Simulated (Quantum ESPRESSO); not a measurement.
# FeP: which magnetic order is lowest, part 2 of 2

A self-consistent run ends on one state, which hangs on the start. Several orders of FeP are started in Quantum ESPRESSO and their energies compared.

Quantum ESPRESSO 7.5; LDA; plane waves with GBRV 1.5 LDA potentials, no spin-orbit coupling.

So far, absolute magnetization (μB): step 2 (run 1, typed as ferro ++++) 1.35.

### 3. Run 2 (antiferro ++−−)

File pw.in:

```
&CONTROL
  calculation = 'scf'
  prefix = 'pwscf'
  outdir = './tmp'
  pseudo_dir = './pseudo'
  disk_io = 'nowf'
/
&SYSTEM
  ibrav = 0
  celldm(1) = 8
  nat = 8
  ntyp = 3
  ecutwfc = 40
  ecutrho = 280
  nbnd = 55
  occupations = 'smearing'
  smearing = 'fd'
  degauss = 0.00734986
  nspin = 2
  starting_magnetization(1) = 0.175
  starting_magnetization(2) = -0.175
  starting_magnetization(3) = 0
/
&ELECTRONS
  conv_thr = 1.6d-08
  electron_maxstep = 150
  mixing_beta = 0.3
/
ATOMIC_SPECIES
Fe1    55.8450 fe_lda_v1.5.uspp.F.UPF
Fe2    55.8450 fe_lda_v1.5.uspp.F.UPF
P      30.9738 p_lda_v1.5.uspp.F.UPF
CELL_PARAMETERS alat
   1.2252511760542    0.0000000000000    0.0000000000000
   0.0000000000000    0.7306153629334    0.0000000000000
   0.0000000000000    0.0000000000000    1.3683979299946
ATOMIC_POSITIONS crystal
Fe1     0.9950000000    0.7500000000    0.2000000000
Fe1     0.0050000000    0.2500000000    0.8000000000
Fe2     0.5050000000    0.2500000000    0.7000000000
Fe2     0.4950000000    0.7500000000    0.3000000000
P       0.8100000000    0.7500000000    0.5700000000
P       0.1900000000    0.2500000000    0.4300000000
P       0.6900000000    0.2500000000    0.0700000000
P       0.3100000000    0.7500000000    0.9300000000
K_POINTS automatic
8 8 8 0 0 0
```

Launch:

```console
OMP_NUM_THREADS=1 mpirun -n 4 pw.x -nk 4 -in pw.in > pw.out
```

The log of the run:

```text
[banner, memory and clock lines left out]
Program PWSCF v.7.5 starts

     Message from routine setup:
     using ibrav=0 with symmetry is DISCOURAGED, use correct ibrav instead

     bravais-lattice index     =            0
     lattice parameter (alat)  =       8.0000  a.u.
     unit-cell volume          =     627.1859 (a.u.)^3
     number of atoms/cell      =            8
     number of atomic types    =            3
     number of electrons       =        84.00
     number of Kohn-Sham states=           55
     kinetic-energy cutoff     =      40.0000  Ry
     charge density cutoff     =     280.0000  Ry
     scf convergence threshold =      1.6E-08
     mixing beta               =       0.3000
     number of iterations used =            8  plain     mixing
     Exchange-correlation=  SLA  PZ   NOGX NOGC
                           (   1   1   0   0   0   0   0)

     celldm(1)=   8.000000  celldm(2)=   0.000000  celldm(3)=   0.000000
     celldm(4)=   0.000000  celldm(5)=   0.000000  celldm(6)=   0.000000

     crystal axes: (cart. coord. in units of alat)
               a(1) = (   1.225251   0.000000   0.000000 )
               a(2) = (   0.000000   0.730615   0.000000 )
               a(3) = (   0.000000   0.000000   1.368398 )

     reciprocal axes: (cart. coord. in units 2 pi/alat)
               b(1) = (  0.816159  0.000000  0.000000 )
               b(2) = (  0.000000  1.368709  0.000000 )
               b(3) = (  0.000000  0.000000  0.730782 )

     PseudoPot. # 1 for Fe read from file:
     fe_lda_v1.5.uspp.F.UPF
     Pseudo is Ultrasoft + core correction, Zval = 16.0

     PseudoPot. # 2 for Fe read from file:
     fe_lda_v1.5.uspp.F.UPF
     Pseudo is Ultrasoft + core correction, Zval = 16.0

     PseudoPot. # 3 for P  read from file:
     p_lda_v1.5.uspp.F.UPF
     Pseudo is Ultrasoft + core correction, Zval =  5.0

     atomic species   valence    mass     pseudopotential
     Fe1              16.00    55.84500     Fe( 1.00)
     Fe2              16.00    55.84500     Fe( 1.00)
     P                 5.00    30.97380     P ( 1.00)

     Starting magnetic structure
     atomic species   magnetization
     Fe1             0.175
     Fe2            -0.175
     P               0.000

      4 Sym. Ops., with inversion, found ( 2 have fractional translation)

   Cartesian axes

     site n.     atom                  positions (alat units)
         1        Fe1    tau(   1) = (   1.2191249   0.5479615   0.2736796  )
         2        Fe1    tau(   2) = (   0.0061263   0.1826538   1.0947183  )
         3        Fe2    tau(   3) = (   0.6187518   0.1826538   0.9578786  )
         4        Fe2    tau(   4) = (   0.6064993   0.5479615   0.4105194  )
         5        P      tau(   5) = (   0.9924535   0.5479615   0.7799868  )
         6        P      tau(   6) = (   0.2327977   0.1826538   0.5884111  )
         7        P      tau(   7) = (   0.8454233   0.1826538   0.0957879  )
         8        P      tau(   8) = (   0.3798279   0.5479615   1.2726101  )

     number of k points=   170  Fermi-Dirac smearing, width (Ry)=  0.0073

     Number of k-points >= 100: set verbosity='high' to print them.

     Dense  grid:    49609 G-vectors     FFT dimensions: (  54,  32,  60)

     Smooth grid:    21437 G-vectors     FFT dimensions: (  40,  24,  45)

     Check: negative core charge=   -0.000036
     Generating pointlists ...
     new r_m :   0.2204 (alat units)  1.7632 (a.u.) for type    1
     new r_m :   0.2204 (alat units)  1.7632 (a.u.) for type    2
     new r_m :   0.2204 (alat units)  1.7632 (a.u.) for type    3

     Initial potential from superposition of free atoms

     starting charge      79.9994, renormalised to      84.0000
     Starting wfcs are   68 randomized atomic wfcs

     Self-consistent Calculation

     iteration #  1     ecut=    40.00 Ry     beta= 0.30
     Davidson diagonalization with overlap
     ethr =  1.00E-02,  avg # of iterations =  4.4

     total energy              =   -1061.90857379 Ry
     estimated scf accuracy    <       6.60540779 Ry

     total magnetization       =    -0.00 Bohr mag/cell
     absolute magnetization    =     7.14 Bohr mag/cell

     iteration #  2     ecut=    40.00 Ry     beta= 0.30
     Davidson diagonalization with overlap
     ethr =  7.86E-03,  avg # of iterations =  2.7

     total energy              =   -1063.14454933 Ry
     estimated scf accuracy    <       6.58615961 Ry

     total magnetization       =    -0.00 Bohr mag/cell
     absolute magnetization    =     4.62 Bohr mag/cell

     [... further iterations left out ...]

     iteration # 17     ecut=    40.00 Ry     beta= 0.30
     Davidson diagonalization with overlap
     ethr =  2.36E-10,  avg # of iterations =  1.5

     total energy              =   -1063.93956445 Ry
     estimated scf accuracy    <       0.00000003 Ry

     total magnetization       =    -0.00 Bohr mag/cell
     absolute magnetization    =     2.08 Bohr mag/cell

     iteration # 18     ecut=    40.00 Ry     beta= 0.30
     Davidson diagonalization with overlap
     ethr =  3.76E-11,  avg # of iterations =  2.9

     Magnetic moment per site  (integrated on atomic sphere of radius R)
     atom   1 (R=0.220)  charge= 14.0975  magn=  0.4684
     atom   2 (R=0.220)  charge= 14.0975  magn=  0.4684
     atom   3 (R=0.220)  charge= 14.0975  magn= -0.4686
     atom   4 (R=0.220)  charge= 14.0975  magn= -0.4686
     atom   5 (R=0.220)  charge=  2.6377  magn= -0.0033
     atom   6 (R=0.220)  charge=  2.6377  magn= -0.0033
     atom   7 (R=0.220)  charge=  2.6377  magn=  0.0033
     atom   8 (R=0.220)  charge=  2.6377  magn=  0.0033

     End of self-consistent calculation

     Number of k-points >= 100: set verbosity='high' to print the bands.

     the Fermi energy is    15.7260 ev

!    total energy              =   -1063.93956447 Ry
     estimated scf accuracy    <          5.6E-09 Ry
     smearing contrib. (-TS)   =      -0.01254431 Ry
     internal energy E=F+TS    =   -1063.92702016 Ry

     The total energy is F=E-TS. E is the sum of the following terms:
     one-electron contribution =    -594.51321463 Ry
     hartree contribution      =     345.56067595 Ry
     xc contribution           =    -139.76242587 Ry
     ewald contribution        =    -675.21205561 Ry

     total magnetization       =    -0.00 Bohr mag/cell
     absolute magnetization    =     2.08 Bohr mag/cell

     convergence has been achieved in  18 iterations
```

Wall time 5.2 min (4 MPI ranks of Intel Xeon Platinum 8375C at 2.90GHz (Ice Lake), shared host); peak memory 1.3 GiB.

Spin moment in the atom's sphere by atom:

| atom | spin moment in the atom's sphere (μB) |
| --- | --- |
| Fe1 | 0.468 |
| Fe2 | 0.468 |
| Fe3 | -0.469 |
| Fe4 | -0.469 |
| P5 | -0.003 |
| P6 | -0.003 |
| P7 | 0.003 |
| P8 | 0.003 |

Read from the output:

* smearing term TS: 0.1707 eV
* magnetization: 0 μB
* absolute magnetization: 2.078 μB
* final state: antiferromagnetic

Spin density in the ac plane at fractional y = 0.250, with atoms of Fe and P within 0.2 Å of it.

Ten even steps from '0' (-9.22 × 1e-1 e/Å³) to '9' (9.62 × 1e-1 e/Å³), each cell a mean:
```
55444444444444
65544444444455
97544444444457
85544411344457
55444420244455
44444443344444
44444444444444
44444444444444
44444444444444
44444444444444
44444444444444
44444444444444
44444444444444
44444444444444
44444444444444
```
Columns run along a (5.2 Å), rows up along c (5.8 Å). Atoms in or near the plane, at fractional coordinates: Fe at (0.00, 0.80), Fe at (0.50, 0.70), P at (0.19, 0.43), P at (0.69, 0.07).

Valence density in the ac plane at fractional y = 0.250, with atoms of Fe and P within 0.2 Å of it. It is the smooth field of the valence electrons, not physical close to the nuclei.

Values in e/Å³, 15 rows by 14 columns, each cell a mean:
```
 1  1  0  0  0  0  0  0  1  1  1  1  1  1
 9  3  1  0  0  0  0  0  1  1  0  1  1  5
22 11  1  0  0  1  2  2  1  0  0  0  2 18
19  7  1  0  0  2 13 19  8  1  0  0  2 13
 3  1  0  0  0  3 17 22 12  1  0  0  1  2
 0  1  1  0  1  1  5  9  4  1  0  0  0  0
 0  1  1  1  1  1  1  1  1  0  0  0  0  0
 0  1  0  0  1  1  0  0  0  0  0  0  0  0
 0  0  1  1  1  1  0  0  0  0  0  0  0  0
 0  1  0  0  1  0  0  0  0  0  0  0  0  0
 0  0  1  0  0  0  0  0  0  0  0  0  0  0
 0  0  0  0  0  0  0  0  0  1  0  0  0  0
 0  0  0  0  0  0  0  0  1  0  0  1  0  0
 0  0  0  0  0  0  0  0  0  1  1  1  1  0
 0  0  0  0  0  0  0  0  1  0  0  1  1  0
```
Columns run along a (5.2 Å), rows up along c (5.8 Å). Atoms in or near the plane, at fractional coordinates: Fe at (0.00, 0.80), Fe at (0.50, 0.70), P at (0.19, 0.43), P at (0.69, 0.07).

### 4. Run 3 (antiferro +−+−)

Changes to pw.in since step 3:

```diff
@@ -38,4 +38,4 @@
 Fe1     0.9950000000    0.7500000000    0.2000000000
-Fe1     0.0050000000    0.2500000000    0.8000000000
-Fe2     0.5050000000    0.2500000000    0.7000000000
+Fe2     0.0050000000    0.2500000000    0.8000000000
+Fe1     0.5050000000    0.2500000000    0.7000000000
 Fe2     0.4950000000    0.7500000000    0.3000000000
```

The log of the run:

```text
     [... lines left out ...]
Program PWSCF v.7.5 starts
     [... lines left out ...]
     number of atoms/cell      =            8
     [... lines left out ...]
     number of electrons       =        84.00
     number of Kohn-Sham states=           55
     kinetic-energy cutoff     =      40.0000  Ry
     charge density cutoff     =     280.0000  Ry
     scf convergence threshold =      1.6E-08
     [... lines left out ...]
      4 Sym. Ops. (no inversion) found ( 3 have fractional translation)
     [... lines left out ...]
     number of k points=   125  Fermi-Dirac smearing, width (Ry)=  0.0073
     [... lines left out ...]
     iteration # 17     ecut=    40.00 Ry     beta= 0.30
     [... lines left out ...]
     Magnetic moment per site  (integrated on atomic sphere of radius R)
     atom   1 (R=0.220)  charge= 14.0974  magn=  0.5230
     atom   2 (R=0.220)  charge= 14.0974  magn= -0.5230
     atom   3 (R=0.220)  charge= 14.0974  magn=  0.5230
     atom   4 (R=0.220)  charge= 14.0974  magn= -0.5230
     atom   5 (R=0.220)  charge=  2.6376  magn=  0.0005
     atom   6 (R=0.220)  charge=  2.6376  magn= -0.0005
     atom   7 (R=0.220)  charge=  2.6376  magn=  0.0005
     atom   8 (R=0.220)  charge=  2.6376  magn= -0.0005
     [... lines left out ...]
     the Fermi energy is    15.7122 ev
!    total energy              =   -1063.93987346 Ry
     estimated scf accuracy    <       0.00000002 Ry
     smearing contrib. (-TS)   =      -0.01140177 Ry
     [... lines left out ...]
     total magnetization       =     0.00 Bohr mag/cell
     absolute magnetization    =     2.30 Bohr mag/cell
     convergence has been achieved in  17 iterations
```

Wall time 3.6 min (4 MPI ranks); peak memory 1 GiB.

Spin moment in the atom's sphere by atom:

| atom | spin moment in the atom's sphere (μB) |
| --- | --- |
| Fe1 | 0.523 |
| Fe2 | -0.523 |
| Fe3 | 0.523 |
| Fe4 | -0.523 |
| P5 | 0.001 |
| P6 | -0.001 |
| P7 | 0.001 |
| P8 | -0.001 |

Numbers from this step:

| Property | Result |
| --- | --- |
| smearing term TS | 0.1551 eV |
| magnetization | 0 μB |
| absolute magnetization | 2.303 μB |
| final state | antiferromagnetic |

### 5. Energies of the orders

An order is kept where moments of 0.15 μB or more survive with the typed signs; meshes match where a doubled cell samples the same k points as the first cell.

Orders:

| start | final state | typed order kept | energy over the lowest (meV a seeded atom) | largest site moment (μB) | net moment (μB a cell of the first run) | mesh matched | CPU time (s) |
| --- | --- | --- | --- | --- | --- | --- | --- |
| ferro ++++ | ferromagnetic | yes | 5.113 | 0.296 | 1.114 | yes | 1145 |
| antiferro ++-- | antiferromagnetic | yes | 1.051 | 0.4686 | 0 | yes | 1245 |
| antiferro +-+- | antiferromagnetic | yes | 0 | 0.523 | 0 | yes | 862.6 |

### 6. Results

```
lowest state found      : antiferromagnetic (from antiferro +-+-)
largest site moment     : 0.523 μB
next state with moments : antiferromagnetic, 1.05 meV a seeded atom higher
```

The two lowest states lie so close that the mesh, the smearing, the functional or spin–orbit coupling could swap them. The smearing terms TS of the orders run from 39 to 50 meV a seeded atom, so the differences would change at a smaller width: an order with a larger TS is lowered more by the smearing. Only these 3 starts were compared; other wavevectors, canted and longer-period orders were not. A computed site moment is spin alone and hangs on the region that is counted: the program's spheres do not touch and miss the tail of the moment. Measured moments hold any orbital part as well, and belong to the order of the sample, which need not be the order of this run. Energies are free energies at an electronic temperature of 1160 K, which lowers moments and differences where the moments are itinerant.

Calculation against experiment:

| quantity | measured | in the sphere |
| --- | --- | --- |
| moment (Fe) (μB) | 0.46 | 0.52 (+13.7 %) |

Measured values from arxiv:1509.06953 (2015).

How well it matches: The moment is off by +13.7 %. No cell relaxation is part of this session.

[Logs and program files are shortened in this print: banners, set-up blocks, solver, clock and traceback lines can be left out without a mark of their own.]

[Logs are printed without paths, hosts, clocks, repeated set-up lines and the standing remarks that a program may print on its own settings, such as how far it seeks lower states.]

[Hosts, paths, dates, database ids (printed as entryN), source tags and the programs' standing remarks are cut or masked in the printed files.]

[Where a cell is said to come from a database of computed structures, the database is the Materials Project.]
